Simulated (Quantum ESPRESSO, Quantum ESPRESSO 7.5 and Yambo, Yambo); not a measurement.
# How the form of the self-energy moves the gap of CdSe (F-43m)

How much does the gap of CdSe (F-43m) depend on the approximation to the self-energy?

Main program and level: Quantum ESPRESSO 7.5 and Yambo 5.3.0; PBE and many-body steps on it, plane waves.

**What was measured.**

- Gap 1.69 ± 0.02 eV: direct gap from (alpha E)^2 extrapolation; spectroscopic ellipsometry; 300 K; film (fully relaxed MBE film, 304 nm) on GaAs(100) (“Band gap bowing of binary alloys: Experimental results compared to theoretical tight-binding supercell calculations for CdZnSe”, 2010, arxiv:1007.2297).

## Step 1: Set-up

Symmetry: F-43m, No. 216, cubic system. Conventional cell: a = 6.141 Å, b = 6.141 Å, c = 6.141 Å, α = 90.00°, β = 90.00°, γ = 90.00°. Nearest to Cd lie 4 Se at 2.66 Å. Nearest to Se lie 4 Cd at 2.66 Å. Farther neighbours and most contacts between anions are not listed.

The cell and positions are those that the Materials Project relaxed with its own functionals (PBE, PBE+U or r2SCAN), kept fixed.

## Step 2: Empty states on the mesh, 4×4×4 mesh, 389 bands

This step: Quantum ESPRESSO 7.5; DFT, PBE, plane waves, norm-conserving pseudopotentials.

The sums over transitions need many empty states on a uniform mesh; this step solves for them.

Input file pw.in:

```
&control
  calculation = 'nscf'
  prefix = 'x'
  outdir = 'o'
  pseudo_dir = 'pseudo'
/
&system
  ibrav = 0
  nat = 2
  ntyp = 2
  ecutwfc = 94.0
  nbnd = 389
  force_symmorphic = .true.
/
&electrons
  conv_thr = 1e-9
  electron_maxstep = 80
  diago_full_acc = .true.
  diago_thr_init = 5e-6
/
ATOMIC_SPECIES
  Cd 112.41 Cd.upf
  Se 78.971 Se.upf
CELL_PARAMETERS angstrom
  -0.0000000000 3.0702711986 3.0702711986
  3.0702711986 -0.0000000000 3.0702711986
  3.0702711986 3.0702711986 -0.0000000000
ATOMIC_POSITIONS crystal
  Cd 0.0000000000 0.0000000000 0.0000000000
  Se 0.7500000000 0.7500000000 0.7500000000
K_POINTS automatic
  4 4 4 0 0 0
```

Command:

```
$ OMP_NUM_THREADS=1 mpirun -n 4 pw.x -nk 4 -in pw.in > pw.out
```

Log:

```text
Program PWSCF v.7.5 starts

     This program is part of the open-source Quantum ESPRESSO suite
     for quantum simulation of materials; please cite
         "P. Giannozzi et al., J. Phys.:Condens. Matter 21 395502 (2009);
         "P. Giannozzi et al., J. Phys.:Condens. Matter 29 465901 (2017);
         "P. Giannozzi et al., J. Chem. Phys. 152 154105 (2020);
     in publications or presentations arising from this work. More details at

     Atomic positions and unit cell read from directory:
     o/x.save/

     Message from routine setup:
[...]
58.8809  58.8809  59.6407  59.6978  60.5345  60.5345  62.3366  62.7241
     [... 37 further rows ...]
   194.6028 194.6028 194.7051 195.3712 196.1606 196.1606 197.1940 197.1940
   197.2232 198.4015 198.4015 199.2145 199.5798

          k = 0.3536 0.0000 0.0000 (  6030 PWs)   bands (ev):

     [... further k-points ...]

     highest occupied, lowest unoccupied level (ev):     7.3616    7.9091

     XML data file, pseudopotentials, collected wavefunctions

=------------------------------------------------------------------------------=
   JOB DONE.
=------------------------------------------------------------------------------=
```

Run time: 2.2 min. Hardware: 4 MPI ranks of Arm Neoverse N1, shared host; peak memory 1 GiB; 8.7 min of CPU time.

This step gave:

* gap: 0.5475 eV
* k of the valence top: 0, 0, 0
* k of the conduction bottom: 0, 0, 0
* least direct gap: 0.5475 eV
* k points computed: 8
* lowest point of the top converged band, above the valence top: 190.6973 eV

On this mesh the gap is 0.547 eV.

The density comes from a self-consistent run that is not shown.

## Step 3: Conversion and set-up

This step: Yambo 5.3.0; conversion and set-up on PBE, plane waves, norm-conserving pseudopotentials.

The states are converted to the many-body program's format and the q mesh is built.

Command:

```
$ (cd o/x.save; p2y > p2y.log; mv SAVE ../..); yambo > setup.log
```

Log:

```text
 Yambo, version 5.3.0

 [02] CORE Variables Setup
 =========================

  [02.01] Unit cells
  ==================

  Cell kind             :  FCC
  Atoms in the cell     :  Cd  Se
  number of Cd atoms    :  1
  number of Se atoms    :  1

  List of atomic masses
  Mass of Cd    :  112.4100
  Mass of Se    :  78.97100

  List of atomic coordinates    : [cc]
  Cd1       :  0.000000  0.000000  0.000000  order 1
  Se1       :  8.702958  8.702958  8.702958  order 2

  Alat factors          :  5.801972  5.801972  5.801972 [a.u.]
  Direct lattice volume :  390.6221 [a.u.]
[...]
==========================================

 IBZ Q-points                                      :   8
 BZ  Q-points                                      :   64

 K/Q-points units:
 rlu = crystal or reduced units; cc = cartesian coordinates; iku = interal k-units

 Q [1]          [rlu]:  0.000000  0.000000  0.000000
 Q [2]          [rlu]: -0.74024E-17  0.64753E-17  0.25000
 Q [3]          [rlu]:  0.14805E-16 -0.12951E-16 -0.50000
[...]
Q [7]          [rlu]:  0.13563E-16 -0.50000     -0.50000
 Q [8]          [rlu]:  0.250000 -0.500000 -0.250000

  [03.01] X indexes
  =================

   [03.01.01] Sigma indexes
   ========================

 [06] Game Over & Game summary
```

## Step 4: G0W0, Godby-Needs plasmon pole

G0W0 replaces the xc potential by the self-energy, built once from these orbitals. Only a window of levels is corrected, while the sums run over the empty bands that the input names.

This step: G0W0 on PBE, plane waves, norm-conserving pseudopotentials.

Input file gw2.in:

```
HF_and_locXC
gw0
dyson
ppa
em1d
rim_cut
RandQpts= 1000000
RandGvec= 1 RL
EXXRLvcs= 94 Ry
VXCRLvcs= 376 Ry
Chimod= "HARTREE"
% BndsRnXp
 1 | 169 |
%
NGsBlkXp= 10.5 Ry
% LongDrXp
 1 | 1 | 1 |
%
% GbndRnge
 1 | 169 |
%
DysSolver= "n"
ExtendOut
PPAPntXp= 27.21138 eV
% QPkrange
 1 | 1 | 17 | 20 |
%
```

Command:

```
$ OMP_NUM_THREADS=1 mpirun -n 4 yambo -F gw2.in -J gw2 -C gw2 > gw2.log
```

Log:

```text
 Yambo, version 5.3.0

 [02] CORE Variables Setup
 =========================

  [... cell, symmetries and grids as in the set-up ...]

  [02.05] Energies & Occupations
  ==============================

  [X] === General ===
  [X] Electronic Temperature                        :  0.000000  0.000000 [eV K]
  [X] Bosonic    Temperature                        :  0.000000  0.000000 [eV K]
  [X] Finite Temperature mode                       : no
  [X] El. density                                   :  0.62193E+24 [cm-3]
  [X] Fermi Level                                   :  7.361628 [eV]

  [X] === Gaps and Widths ===
  [X] Conduction Band Min                           :  0.547474 [eV]
  [X] Valence Band Max                              :  0.000000 [eV]
  [X] Filled Bands                                  :  18
  [X] Empty Bands                                   :    19   389
  [X] Direct Gap                                    :  0.547474 [eV]
  [X] Direct Gap localized at k                     :  1
  [X] Indirect Gap                                  :  0.547474 [eV]
  [X] Indirect Gap between kpts                     :  1  1
  [X] Last valence band width                       :  2.085577 [eV]
  [X] 1st conduction band width                     :  4.363902 [eV]

 [03] Transferred momenta grid and indexing
 ==========================================

 IBZ Q-points                                      :   8
 BZ  Q-points                                      :   64

 K/Q-points units:
 rlu = crystal or reduced units; cc = cartesian coordinates; iku = interal k-units

 Q [1]          [rlu]:  0.000000  0.000000  0.000000
 Q [2]          [rlu]: -0.74024E-17  0.64753E-17  0.25000
 Q [3]          [rlu]:  0.14805E-16 -0.12951E-16 -0.50000
 Q [4]          [rlu]: -0.67816E-17  0.25000      0.25000
 Q [5]          [rlu]: -0.13780E-16  0.25000      0.50000
 Q [6]          [rlu]: -0.12951E-16  0.25000     -0.25000
 Q [7]          [rlu]:  0.13563E-16 -0.50000     -0.50000
 Q [8]          [rlu]:  0.250000 -0.500000 -0.250000

 [04] Coloumb potential Random Integration (RIM)
 ===============================================

  [04.01] RIM initialization
  ==========================

  * Diagonal components only detected *

  8 x (sBL volume)        :  0.079377 [a.u.]
  sBZ random points       :  1000000
  Points outside the sBZ  :   7999624
  RL volume               :  0.635013 [a.u.]
  Integrated volume       :  0.635043 [a.u.]

  [04.02] RIM integrals
  =====================

  Gamma point sphere radius             :  0.077956 [a.u.]
  Points outside the sphere             :   799635
  [Int_sBZ(q=0) 1/q^2]*(Vol_sBZ)^(-1/3) =:  7.763403
                                 should be <:  7.795600

  Summary of Coulomb integrals for non-metallic bands |Q|[au] RIM/Bare

  Q [1] 0.100000E-4 0.995870 * Q [2] 0.234463 1.065611
  Q [4] 0.270735 1.063960 * Q [6] 0.382877 1.025542
  Q [5] 0.448963 1.019403 * Q [3] 0.468927 1.016307
  Q [7] 0.541470 1.013019 * Q [8] 0.605382 1.010006

 [WARNING] [Xp] User bands 1-169 break level degeneracy

 [05] Dipoles
 ============

  [05.01] Setup: observables and procedures
  =========================================

 [06] Dynamic Dielectric Matrix (PPA)
 ====================================

 [WR./gw2//ndb.pp]---------------------------------------------------------------
  Brillouin Zone Q/K grids (IBZ/BZ)                :    8   64    8   64
  RL vectors                                       :   7239 [WF]
  Coulomb cutoff potential                         : none
  Electronic Temperature                           :  0.000000 [K]
  Bosonic    Temperature                           :  0.000000 [K]
  PPA    diel. fun.  energies                      : Perdew, Burke & Ernzerhof(X)+Perdew, Burke & Ernzerhof(C)
  wavefunctions                                    : Perdew, Burke & Ernzerhof(X)+Perdew, Burke & Ernzerhof(C)
  Global Gauge                                     : length
  X matrix size                                    :  229
  X band range                                     :    1  169
  X e/h energy range                               : -1.000000 -1.000000 [eV]
  X Time ordering                                  : R
  X Hxc Kernel                                     : HARTREE
  X Drude frequency                                :  0.000000  0.000000
  X poles                                          :  100.0000 [o/o]
  RL vectors in the sum                            :   7239
  [r,Vnl] included                                 : yes
  Field direction                                  :  0.577350E-5  0.577350E-5  0.577350E-5
  BZ energy Double Grid                            : no
  BZ energy DbGd points                            : 0
  BZ Q point size factor                           : -1.000000
  X Optical Averaged directions                    : none

 [07] Local Exchange-Correlation + Non-Local Fock
 ================================================

 [VXC] Plane waves :   47855
 [EXS] Plane waves :   6081

 QP @ state[ 1 ] K range:  1  1
 QP @ state[ 1 ] b range:  17  20

 [xc] Functional : Perdew, Burke & Ernzerhof(X)+Perdew, Burke & Ernzerhof(C)
 [xc] LIBXC used to calculate xc functional
  PP Number of Atomic Species                      :  2
  NLCC RL compoments                               :   47855
  PP Number of Atomic Species                      :  2
  NLCC RL compoments                               :   47855

 [xc] E_xc :  -27.04176 [Ha]
      E_xc :  -54.08352 [Ry]

  Local XC kind (lXC) : Perdew, Burke & Ernzerhof(X)+Perdew, Burke & Ernzerhof(C)
  Non-Local XC kind (nlXC) : Hartree-Fock

  Corrections @ K [1] :  [eV]
 <17|nlXC|17> = -18.87319 -0.84714E-17 <17|lXC|17> = -15.31662  0.18882E-15
 <18|nlXC|18> = -18.87316  0.11312E-16 <18|lXC|18> = -15.31662  0.37781E-15
 <19|nlXC|19> = -8.130874  0.72937E-17 <19|lXC|19> = -11.48236  0.94441E-16
 <20|nlXC|20> = -5.557951  0.27281E-18 <20|lXC|20> = -10.19486 -0.59005E-16

 [08] Dyson equation: Newton solver
 ==================================

  [08.01] G0W0 (W PPA)
  ====================

  [  GW  ] Bands range     :    1  169
  [GW/PPA] G damping       :  0.100000 [eV]

  QP @ state[ 1 ] K range:  1  1
  QP @ state[ 1 ] b range:  17  20

   Sc/G bands                                       :    1  169
   Sc/G damping                                     :  0.100000 ev
   Sc bands terminator                              : no
   Sx RL components                                 :   6081

   QP @ state[ 1 ] K range                          :  1  1
   QP @ state[ 1 ] b range                          :  17  20
   GF energies kind                                 : Perdew, Burke & Ernzerhof(X)+Perdew, Burke & Ernzerhof(C)
   GF WF`s kind                                     : Perdew, Burke & Ernzerhof(X)+Perdew, Burke & Ernzerhof(C)
   Xs energies kind                                 : Perdew, Burke & Ernzerhof(X)+Perdew, Burke & Ernzerhof(C)
   Xs WF`s kind                                     : Perdew, Burke & Ernzerhof(X)+Perdew, Burke & Ernzerhof(C)

 [11] Game Over & Game summary
```

Numbers from this step:

```
G0W0 gap on the points computed              : 1.709 eV
starting gap on the mesh                     : 0.5475 eV
k of the valence top                         : 0, 0, 0
k of the conduction bottom                   : 0, 0, 0
least direct G0W0 gap on the computed points : 1.709 eV
Z at the valence top                         : 0.7911
Z at the conduction bottom                   : 0.8118
```

The gap on the mesh goes from 0.55 eV to 1.71 eV, a correction of +1.16 eV.

(Continued in part 2 of 2.)

[Paths, hosts, dates, memory and timing lines, banners, echoed tables and standing remarks are left out of the program output.]

[Logs are printed without paths, hosts, clocks, repeated set-up lines and the standing remarks that a program may print on its own settings, such as how far it seeks lower states.]

[Runs of the session that timed out or met a known fault of the program may be left out.]

[Hosts, paths, dates, database ids (printed as entryN), source tags and the programs' standing remarks are cut or masked in the printed files.]
